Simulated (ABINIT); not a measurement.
**Beyond one shot: CsH (Pm-3m)**

How far does self-consistency move the gap of CsH (Pm-3m)?

Method: LDA and many-body steps on it, plane waves, in ABINIT 10.8.3.

Report form: the programs' logs are mostly left out.

## (1) Set-up

The structure is cubic, space group Pm-3m (No. 221). Conventional cell: a = 3.818 Å, b = 3.818 Å, c = 3.818 Å, α = 90.00°, β = 90.00°, γ = 90.00°. Nearest to Cs lie 8 H at 3.31 Å. Nearest to H lie 8 Cs at 3.31 Å. Farther neighbours are not listed.

The cell and positions are those that the Materials Project relaxed with its own functionals (PBE, PBE+U or r2SCAN), kept fixed. Spin-orbit coupling is left out unless a step names it.

## (2) Empty states on the mesh, 4×4×4 mesh, 31 bands

This step: ABINIT 10.8.3; DFT, LDA, plane waves, norm-conserving pseudopotentials.

The sums over transitions need many empty states on a uniform mesh; this step solves for them.

run.abi reads:

```
acell 3*1.0 Angstrom
rprim 
  3.818408540000 0.000000000000 0.000000000000
  0.000000000000 3.818408540000 0.000000000000
  0.000000000000 0.000000000000 3.818408540000
ntypat 2
znucl 55 1
natom 2
typat 1 2
xred 
  0.000000000000 0.000000000000 0.000000000000
  0.500000000000 0.500000000000 0.500000000000
pp_dirpath "pseudos"
pseudos "Cs.upf, H.upf"
ecut 31
ngkpt 4 4 4
nshiftk 1
shiftk 0 0 0
kptopt 1
chksymbreak 0
iscf -2
irdden 1
istwfk *1
nband 31
nbdbuf 4
tolwfr 1e-09
nstep 60
prtvol 0
indata_prefix "in"
outdata_prefix "out"
tmpdata_prefix "tmp"
```

On the command line:

```sh
$ OMP_NUM_THREADS=1 mpirun -n 4 abinit run.abi > log
```

Run time: 7 s. Hardware: 4 MPI ranks of Intel Xeon Platinum 8488C (Sapphire Rapids), shared host; peak memory 0.29 GiB.

Numbers from this step:

```
gap                                                           : 2.297 eV
k of the valence top                                          : 0.5, 0.5, 0.5
k of the conduction bottom                                    : 0.5, 0, 0
least direct gap                                              : 2.488 eV
k points computed                                             : 10
lowest point of the top converged band, above the valence top : 21.53 eV
```

On this mesh the gap is 2.297 eV.

The density comes from a self-consistent run that is not shown.

## (3) Screening, 4×4×4 mesh, 27 bands, screening to 87.1 eV

The RPA dielectric matrix is built and inverted for each q.

This step: RPA screening on LDA, plane waves, norm-conserving pseudopotentials.

Changes to run.abi since step 2:

```diff
@@ -20,10 +20,11 @@
 chksymbreak 0
-iscf -2
-irdden 1
 istwfk *1
-nband 31
-nbdbuf 4
-tolwfr 1e-09
-nstep 60
-prtvol 0
+occopt 1
+irdwfk 1
+optdriver 3
+nband 27
+ecuteps 3.2
+inclvkb 2
+awtr 1
+symchi 1
 indata_prefix "in"
```

Elapsed: 4.2 s, on 4 MPI ranks; peak memory 0.48 GiB; 16 s of CPU time.

This step gave:

| Property | Result |
| --- | --- |
| ε∞ with local fields, on this mesh, along the program's q direction | 3.828 |
| the same without local fields | 4.348 |
| plasma frequency | 15.74 eV |
| plane waves in the screening matrix | 93 |

Local fields lower ε∞ by 12 %. On a Γ-centred mesh this coarse the value itself is usually too large, while a short band sum pulls it down.

## (4) G0W0

The self-energy is evaluated for the states that the input lists, and the levels follow from it, in one-shot runs by the linearised quasiparticle equation.

This step: G0W0 on LDA, plane waves, norm-conserving pseudopotentials.

Changes to run.abi since step 3:

```diff
@@ -23,8 +23,19 @@
 irdwfk 1
-optdriver 3
+optdriver 4
 nband 27
+gwcalctyp 0
+ecutsigx 31
+symsigma 1
+nkptgw 3
+kptgw 
+  0.5000000000 0.5000000000 0.5000000000
+  0.5000000000 0.0000000000 0.0000000000
+  0.0000000000 0.0000000000 0.0000000000
+bdgw 
+  2 8
+  3 7
+  2 7
 ecuteps 3.2
-inclvkb 2
-awtr 1
-symchi 1
+irdscr 1
+ppmodel 1
 indata_prefix "in"
```

Wall time 3.6 s (4 MPI ranks); peak memory 0.58 GiB.

This step gave:

```
G0W0 gap on the points computed              : 4.227 eV
starting gap on the mesh                     : 2.297 eV
k of the valence top                         : 0.5, 0.5, 0.5
k of the conduction bottom                   : 0.5, 0, 0
Z at the valence top                         : 0.776
Z at the conduction bottom                   : 0.83
least direct G0W0 gap on the computed points : 4.365 eV
```

The gap on the mesh goes from 2.30 eV to 4.23 eV, a correction of +1.93 eV.

## (5) Self-consistent COHSEX, cycle 1

This step: self-consistent COHSEX on LDA, plane waves, norm-conserving pseudopotentials.

Changes to run.abi since step 4:

```diff
@@ -25,17 +25,31 @@
 nband 27
-gwcalctyp 0
+gwcalctyp 27
 ecutsigx 31
-symsigma 1
-nkptgw 3
+symsigma 0
+nkptgw 10
 kptgw 
+  0.0000000000 0.0000000000 0.0000000000
+  0.2500000000 0.0000000000 0.0000000000
+  0.5000000000 0.0000000000 0.0000000000
+  0.2500000000 0.2500000000 0.0000000000
+  0.5000000000 0.2500000000 0.0000000000
+  0.5000000000 0.5000000000 0.0000000000
+  0.2500000000 0.2500000000 0.2500000000
+  0.5000000000 0.2500000000 0.2500000000
+  0.5000000000 0.5000000000 0.2500000000
   0.5000000000 0.5000000000 0.5000000000
-  0.5000000000 0.0000000000 0.0000000000
-  0.0000000000 0.0000000000 0.0000000000
 bdgw 
-  2 8
-  3 7
-  2 7
+  1 11
+  1 11
+  1 11
+  1 11
+  1 11
+  1 11
+  1 11
+  1 11
+  1 11
+  1 11
 ecuteps 3.2
 irdscr 1
-ppmodel 1
+rhoqpmix 0.3
 indata_prefix "in"
```

Run time: 19 s. Hardware: 4 MPI ranks; peak memory 0.95 GiB; 77 s of CPU time.

Numbers from this step:

```yaml
quasiparticle_gap_on_the_mesh: 4.967 eV
gap_of_the_density_functional_on_the_mesh: 2.297 eV
k_of_the_valence_top: 0.5, 0.5, 0.5
k_of_the_conduction_bottom: 0.5, 0, 0
z_at_the_valence_top: 1
z_at_the_conduction_bottom: 1
least_direct_quasiparticle_gap_on_the_computed_points: 5.181 eV
```

Against G0W0 in ABINIT (4×4×4 mesh, 27 bands, screening to 87.1 eV, Godby-Needs plasmon pole), the gap moves by +0.740 eV.

## (6) Screening, 4×4×4 mesh, 27 bands, screening to 87.1 eV

This step: RPA screening on LDA, plane waves, norm-conserving pseudopotentials.

run.abi reads:

```
acell 3*1.0 Angstrom
rprim 
  3.818408540000 0.000000000000 0.000000000000
  0.000000000000 3.818408540000 0.000000000000
  0.000000000000 0.000000000000 3.818408540000
ntypat 2
znucl 55 1
natom 2
typat 1 2
xred 
  0.000000000000 0.000000000000 0.000000000000
  0.500000000000 0.500000000000 0.500000000000
pp_dirpath "pseudos"
pseudos "Cs.upf, H.upf"
ecut 31
ngkpt 4 4 4
nshiftk 1
shiftk 0 0 0
kptopt 1
chksymbreak 0
istwfk *1
occopt 1
irdwfk 1
optdriver 3
nband 27
ecuteps 3.2
inclvkb 2
awtr 1
symchi 1
gwcalctyp 27
nfreqre 1
nfreqim 0
mbpt_sciss 2.869 eV
nqptdm 1
qptdm 
  0 0 0
indata_prefix "in"
outdata_prefix "out"
tmpdata_prefix "tmp"
```

Run time: 2.5 s. Hardware: 4 MPI ranks; peak memory 0.12 GiB; 9 s of CPU time.

Numbers from this step:

- ε∞ with local fields, on this mesh, along the program's q direction: 2.894
- the same without local fields: 3.200
- plasma frequency: 15.74 eV
- plane waves in the screening matrix: 93

This screening uses the functional's bands under a rigid shift, the mean opening of the cycle before.

## (7) Screening, 4×4×4 mesh, 27 bands, screening to 87.1 eV

This step: RPA screening on LDA from quasiparticle energies and orbitals, plane waves, norm-conserving pseudopotentials.

Changes to run.abi since step 6:

```diff
@@ -32,6 +32,14 @@
 nfreqim 0
-mbpt_sciss 2.869 eV
-nqptdm 1
+irdqps 1
+nqptdm 9
 qptdm 
-  0 0 0
+  0.2500000000 0.0000000000 0.0000000000
+  0.5000000000 0.0000000000 0.0000000000
+  0.2500000000 0.2500000000 0.0000000000
+  0.5000000000 0.2500000000 0.0000000000
+  0.5000000000 0.5000000000 0.0000000000
+  0.2500000000 0.2500000000 0.2500000000
+  0.5000000000 0.2500000000 0.2500000000
+  0.5000000000 0.5000000000 0.2500000000
+  0.5000000000 0.5000000000 0.5000000000
 indata_prefix "in"
```

mrgscr.stdin reads:

```
2
merged
q0_SCR
out_SCR
1
```

On the command line:

```sh
$ OMP_NUM_THREADS=1 mpirun -n 4 abinit run.abi > log; mrgscr < mrgscr.stdin
```

The job ended after 3.8 s (4 MPI ranks; peak memory 0.42 GiB; 14 s of CPU time).

This step gave:

- plasma frequency: 15.74 eV
- plane waves in the screening matrix: 93

This screening reads the quasiparticle levels of the cycle before.

## (8) Self-consistent COHSEX, cycle 2

The corrected levels of the last cycle go back in.

This step: self-consistent COHSEX on LDA, plane waves, norm-conserving pseudopotentials.

Changes to run.abi since step 7:

```diff
@@ -23,14 +23,10 @@
 irdwfk 1
-optdriver 3
+optdriver 4
 nband 27
-ecuteps 3.2
-inclvkb 2
-awtr 1
-symchi 1
 gwcalctyp 27
-nfreqre 1
-nfreqim 0
-irdqps 1
-nqptdm 9
-qptdm 
+ecutsigx 31
+symsigma 0
+nkptgw 10
+kptgw 
+  0.0000000000 0.0000000000 0.0000000000
   0.2500000000 0.0000000000 0.0000000000
@@ -44,2 +40,17 @@
   0.5000000000 0.5000000000 0.5000000000
+bdgw 
+  1 11
+  1 11
+  1 11
+  1 11
+  1 11
+  1 11
+  1 11
+  1 11
+  1 11
+  1 11
+ecuteps 3.2
+irdscr 1
+irdqps 1
+rhoqpmix 0.3
 indata_prefix "in"
```

On the command line:

```sh
$ OMP_NUM_THREADS=1 mpirun -n 4 abinit run.abi > log
```

The job ended after 20 s (4 MPI ranks; peak memory 0.95 GiB; 78 s of CPU time).

Numbers from this step:

| Quantity | Value |
| --- | --- |
| quasiparticle gap on the mesh | 5.848 eV |
| gap of the density functional on the mesh | 2.297 eV |
| k of the valence top | 0.5, 0.5, 0.5 |
| k of the conduction bottom | 0.5, 0, 0 |
| least direct quasiparticle gap on the computed points | 6.054 eV |

Against the cycle before, the gap moves by +0.881 eV.

## (9) Screening, 4×4×4 mesh, 27 bands, screening to 87.1 eV

This step: RPA screening on LDA, plane waves, norm-conserving pseudopotentials.

run.abi reads:

```
acell 3*1.0 Angstrom
rprim 
  3.818408540000 0.000000000000 0.000000000000
  0.000000000000 3.818408540000 0.000000000000
  0.000000000000 0.000000000000 3.818408540000
ntypat 2
znucl 55 1
natom 2
typat 1 2
xred 
  0.000000000000 0.000000000000 0.000000000000
  0.500000000000 0.500000000000 0.500000000000
pp_dirpath "pseudos"
pseudos "Cs.upf, H.upf"
ecut 31
ngkpt 4 4 4
nshiftk 1
shiftk 0 0 0
kptopt 1
chksymbreak 0
istwfk *1
occopt 1
irdwfk 1
optdriver 3
nband 27
ecuteps 3.2
inclvkb 2
awtr 1
symchi 1
gwcalctyp 27
nfreqre 1
nfreqim 0
mbpt_sciss 3.721 eV
nqptdm 1
qptdm 
  0 0 0
indata_prefix "in"
outdata_prefix "out"
tmpdata_prefix "tmp"
```

Run time: 2.4 s. Hardware: 4 MPI ranks; peak memory 0.12 GiB.

This step gave:

* ε∞ with local fields, on this mesh, along the program's q direction: 2.741
* the same without local fields: 3.014
* plasma frequency: 15.74 eV
* plane waves in the screening matrix: 93

This screening uses the functional's bands under a rigid shift, the mean opening of the cycle before.

## (10) Screening, 4×4×4 mesh, 27 bands, screening to 87.1 eV

This step: RPA screening on LDA from quasiparticle energies and orbitals, plane waves, norm-conserving pseudopotentials.

Changes to run.abi since step 9:

```diff
@@ -32,6 +32,14 @@
 nfreqim 0
-mbpt_sciss 3.721 eV
-nqptdm 1
+irdqps 1
+nqptdm 9
 qptdm 
-  0 0 0
+  0.2500000000 0.0000000000 0.0000000000
+  0.5000000000 0.0000000000 0.0000000000
+  0.2500000000 0.2500000000 0.0000000000
+  0.5000000000 0.2500000000 0.0000000000
+  0.5000000000 0.5000000000 0.0000000000
+  0.2500000000 0.2500000000 0.2500000000
+  0.5000000000 0.2500000000 0.2500000000
+  0.5000000000 0.5000000000 0.2500000000
+  0.5000000000 0.5000000000 0.5000000000
 indata_prefix "in"
```

mrgscr.stdin is that of step 7.

On the command line:

```sh
$ OMP_NUM_THREADS=1 mpirun -n 4 abinit run.abi > log; mrgscr < mrgscr.stdin
```

Elapsed: 3.7 s, on 4 MPI ranks; peak memory 0.42 GiB; 14 s of CPU time.

This step gave:

```
plasma frequency                    : 15.74 eV
plane waves in the screening matrix : 93
```

This screening reads the quasiparticle levels of the cycle before.

## (11) Self-consistent COHSEX, cycle 3

This step: self-consistent COHSEX on LDA, plane waves, norm-conserving pseudopotentials.

Changes to run.abi since step 10:

```diff
@@ -23,14 +23,10 @@
 irdwfk 1
-optdriver 3
+optdriver 4
 nband 27
-ecuteps 3.2
-inclvkb 2
-awtr 1
-symchi 1
 gwcalctyp 27
-nfreqre 1
-nfreqim 0
-irdqps 1
-nqptdm 9
-qptdm 
+ecutsigx 31
+symsigma 0
+nkptgw 10
+kptgw 
+  0.0000000000 0.0000000000 0.0000000000
   0.2500000000 0.0000000000 0.0000000000
@@ -44,2 +40,17 @@
   0.5000000000 0.5000000000 0.5000000000
+bdgw 
+  1 11
+  1 11
+  1 11
+  1 11
+  1 11
+  1 11
+  1 11
+  1 11
+  1 11
+  1 11
+ecuteps 3.2
+irdscr 1
+irdqps 1
+rhoqpmix 0.3
 indata_prefix "in"
```

On the command line:

```sh
$ OMP_NUM_THREADS=1 mpirun -n 4 abinit run.abi > log
```

Elapsed: 19 s, on 4 MPI ranks; peak memory 0.95 GiB.

Numbers from this step:

```yaml
quasiparticle_gap_on_the_mesh: 6.015 eV
gap_of_the_density_functional_on_the_mesh: 2.297 eV
k_of_the_valence_top: 0.5, 0.5, 0.5
k_of_the_conduction_bottom: 0.5, 0, 0
least_direct_quasiparticle_gap_on_the_computed_points: 6.221 eV
```

Against the cycle before, the gap moves by +0.167 eV.

## (12) Screening, 4×4×4 mesh, 27 bands, screening to 87.1 eV

This step: RPA screening on LDA, plane waves, norm-conserving pseudopotentials.

run.abi reads:

```
acell 3*1.0 Angstrom
rprim 
  3.818408540000 0.000000000000 0.000000000000
  0.000000000000 3.818408540000 0.000000000000
  0.000000000000 0.000000000000 3.818408540000
ntypat 2
znucl 55 1
natom 2
typat 1 2
xred 
  0.000000000000 0.000000000000 0.000000000000
  0.500000000000 0.500000000000 0.500000000000
pp_dirpath "pseudos"
pseudos "Cs.upf, H.upf"
ecut 31
ngkpt 4 4 4
nshiftk 1
shiftk 0 0 0
kptopt 1
chksymbreak 0
istwfk *1
occopt 1
irdwfk 1
optdriver 3
nband 27
ecuteps 3.2
inclvkb 2
awtr 1
symchi 1
gwcalctyp 27
nfreqre 1
nfreqim 0
mbpt_sciss 3.879 eV
nqptdm 1
qptdm 
  0 0 0
indata_prefix "in"
outdata_prefix "out"
tmpdata_prefix "tmp"
```

It took 2.5 s on 4 MPI ranks; peak memory 0.13 GiB; 9 s of CPU time.

Numbers from this step:

```
ε∞ with local fields, on this mesh, along the program's q direction : 2.716
the same without local fields                                       : 2.983
plasma frequency                                                    : 15.74 eV
plane waves in the screening matrix                                 : 93
```

This screening uses the functional's bands under a rigid shift, the mean opening of the cycle before.

## (13) Screening, 4×4×4 mesh, 27 bands, screening to 87.1 eV

This step: RPA screening on LDA from quasiparticle energies and orbitals, plane waves, norm-conserving pseudopotentials.

Changes to run.abi since step 12:

```diff
@@ -32,6 +32,14 @@
 nfreqim 0
-mbpt_sciss 3.879 eV
-nqptdm 1
+irdqps 1
+nqptdm 9
 qptdm 
-  0 0 0
+  0.2500000000 0.0000000000 0.0000000000
+  0.5000000000 0.0000000000 0.0000000000
+  0.2500000000 0.2500000000 0.0000000000
+  0.5000000000 0.2500000000 0.0000000000
+  0.5000000000 0.5000000000 0.0000000000
+  0.2500000000 0.2500000000 0.2500000000
+  0.5000000000 0.2500000000 0.2500000000
+  0.5000000000 0.5000000000 0.2500000000
+  0.5000000000 0.5000000000 0.5000000000
 indata_prefix "in"
```

mrgscr.stdin is that of step 10.

On the command line:

```sh
$ OMP_NUM_THREADS=1 mpirun -n 4 abinit run.abi > log; mrgscr < mrgscr.stdin
```

The job ended after 3.7 s (4 MPI ranks; peak memory 0.42 GiB).

Numbers from this step:

| Quantity | Value |
| --- | --- |
| plasma frequency | 15.74 eV |
| plane waves in the screening matrix | 93 |

This screening reads the quasiparticle levels of the cycle before.

## (14) Self-consistent COHSEX, cycle 4

This step: self-consistent COHSEX on LDA, plane waves, norm-conserving pseudopotentials.

Changes to run.abi since step 13:

```diff
@@ -23,14 +23,10 @@
 irdwfk 1
-optdriver 3
+optdriver 4
 nband 27
-ecuteps 3.2
-inclvkb 2
-awtr 1
-symchi 1
 gwcalctyp 27
-nfreqre 1
-nfreqim 0
-irdqps 1
-nqptdm 9
-qptdm 
+ecutsigx 31
+symsigma 0
+nkptgw 10
+kptgw 
+  0.0000000000 0.0000000000 0.0000000000
   0.2500000000 0.0000000000 0.0000000000
@@ -44,2 +40,17 @@
   0.5000000000 0.5000000000 0.5000000000
+bdgw 
+  1 11
+  1 11
+  1 11
+  1 11
+  1 11
+  1 11
+  1 11
+  1 11
+  1 11
+  1 11
+ecuteps 3.2
+irdscr 1
+irdqps 1
+rhoqpmix 0.3
 indata_prefix "in"
```

On the command line:

```sh
$ OMP_NUM_THREADS=1 mpirun -n 4 abinit run.abi > log
```

Run time: 20 s. Hardware: 4 MPI ranks; peak memory 0.94 GiB.

This step gave:

| Item | Value |
| --- | --- |
| quasiparticle gap on the mesh | 5.953 eV |
| gap of the density functional on the mesh | 2.297 eV |
| k of the valence top | 0.5, 0.5, 0.5 |
| k of the conduction bottom | 0.5, 0, 0 |
| least direct quasiparticle gap on the computed points | 6.16 eV |

Against the cycle before, the gap moves by −0.062 eV.

## (15) Screening, 4×4×4 mesh, 27 bands, screening to 87.1 eV

This step: RPA screening on LDA, plane waves, norm-conserving pseudopotentials.

run.abi reads:

```
acell 3*1.0 Angstrom
rprim 
  3.818408540000 0.000000000000 0.000000000000
  0.000000000000 3.818408540000 0.000000000000
  0.000000000000 0.000000000000 3.818408540000
ntypat 2
znucl 55 1
natom 2
typat 1 2
xred 
  0.000000000000 0.000000000000 0.000000000000
  0.500000000000 0.500000000000 0.500000000000
pp_dirpath "pseudos"
pseudos "Cs.upf, H.upf"
ecut 31
ngkpt 4 4 4
nshiftk 1
shiftk 0 0 0
kptopt 1
chksymbreak 0
istwfk *1
occopt 1
irdwfk 1
optdriver 3
nband 27
ecuteps 3.2
inclvkb 2
awtr 1
symchi 1
gwcalctyp 27
nfreqre 1
nfreqim 0
mbpt_sciss 3.833 eV
nqptdm 1
qptdm 
  0 0 0
indata_prefix "in"
outdata_prefix "out"
tmpdata_prefix "tmp"
```

It took 2.5 s on 4 MPI ranks; peak memory 0.12 GiB.

Numbers from this step:

| Property | Result |
| --- | --- |
| ε∞ with local fields, on this mesh, along the program's q direction | 2.723 |
| the same without local fields | 2.992 |
| plasma frequency | 15.74 eV |
| plane waves in the screening matrix | 93 |

This screening uses the functional's bands under a rigid shift, the mean opening of the cycle before.

## (16) Screening, 4×4×4 mesh, 27 bands, screening to 87.1 eV

This step: RPA screening on LDA from quasiparticle energies and orbitals, plane waves, norm-conserving pseudopotentials.

Changes to run.abi since step 15:

```diff
@@ -32,6 +32,14 @@
 nfreqim 0
-mbpt_sciss 3.833 eV
-nqptdm 1
+irdqps 1
+nqptdm 9
 qptdm 
-  0 0 0
+  0.2500000000 0.0000000000 0.0000000000
+  0.5000000000 0.0000000000 0.0000000000
+  0.2500000000 0.2500000000 0.0000000000
+  0.5000000000 0.2500000000 0.0000000000
+  0.5000000000 0.5000000000 0.0000000000
+  0.2500000000 0.2500000000 0.2500000000
+  0.5000000000 0.2500000000 0.2500000000
+  0.5000000000 0.5000000000 0.2500000000
+  0.5000000000 0.5000000000 0.5000000000
 indata_prefix "in"
```

mrgscr.stdin is that of step 13.

On the command line:

```sh
$ OMP_NUM_THREADS=1 mpirun -n 4 abinit run.abi > log; mrgscr < mrgscr.stdin
```

It took 3.8 s on 4 MPI ranks; peak memory 0.42 GiB; 14 s of CPU time.

Numbers from this step:

```
plasma frequency                    : 15.74 eV
plane waves in the screening matrix : 93
```

This screening reads the quasiparticle levels of the cycle before.

## (17) Self-consistent COHSEX, cycle 5

This step: self-consistent COHSEX on LDA, plane waves, norm-conserving pseudopotentials.

Changes to run.abi since step 16:

```diff
@@ -23,14 +23,10 @@
 irdwfk 1
-optdriver 3
+optdriver 4
 nband 27
-ecuteps 3.2
-inclvkb 2
-awtr 1
-symchi 1
 gwcalctyp 27
-nfreqre 1
-nfreqim 0
-irdqps 1
-nqptdm 9
-qptdm 
+ecutsigx 31
+symsigma 0
+nkptgw 10
+kptgw 
+  0.0000000000 0.0000000000 0.0000000000
   0.2500000000 0.0000000000 0.0000000000
@@ -44,2 +40,17 @@
   0.5000000000 0.5000000000 0.5000000000
+bdgw 
+  1 11
+  1 11
+  1 11
+  1 11
+  1 11
+  1 11
+  1 11
+  1 11
+  1 11
+  1 11
+ecuteps 3.2
+irdscr 1
+irdqps 1
+rhoqpmix 0.3
 indata_prefix "in"
```

On the command line:

```sh
$ OMP_NUM_THREADS=1 mpirun -n 4 abinit run.abi > log
```

It took 20 s on 4 MPI ranks; peak memory 0.95 GiB; 77 s of CPU time.

Numbers from this step:

```yaml
quasiparticle_gap_on_the_mesh: 5.846 eV
gap_of_the_density_functional_on_the_mesh: 2.297 eV
k_of_the_valence_top: 0.5, 0.5, 0.5
k_of_the_conduction_bottom: 0.5, 0, 0
least_direct_quasiparticle_gap_on_the_computed_points: 6.053 eV
```

Against the cycle before, the gap moves by −0.107 eV.

(Part 1 of 2 ends here.)

[Paths, hosts, dates, memory and timing lines, banners, echoed tables and standing remarks are left out of the program output.]

[Logs are printed without paths, hosts, clocks, repeated set-up lines and the standing remarks that a program may print on its own settings, such as how far it seeks lower states.]

[Runs of the session that timed out or met a known fault of the program may be left out.]

[Hosts, paths, dates, database ids (printed as entryN), source tags and the programs' standing remarks are cut or masked in the printed files.]

[G0W0 gaps are taken among the corrected bands and points alone; a level outside them can change the order at an edge.]

[Where the unnamed code stands beside ABINIT at settings called matched, ABINIT's density can come from a denser mesh and the files from another edition; pairs whose starting gaps differed by over 0.03 eV were left out, so agreement reads better than it is.]
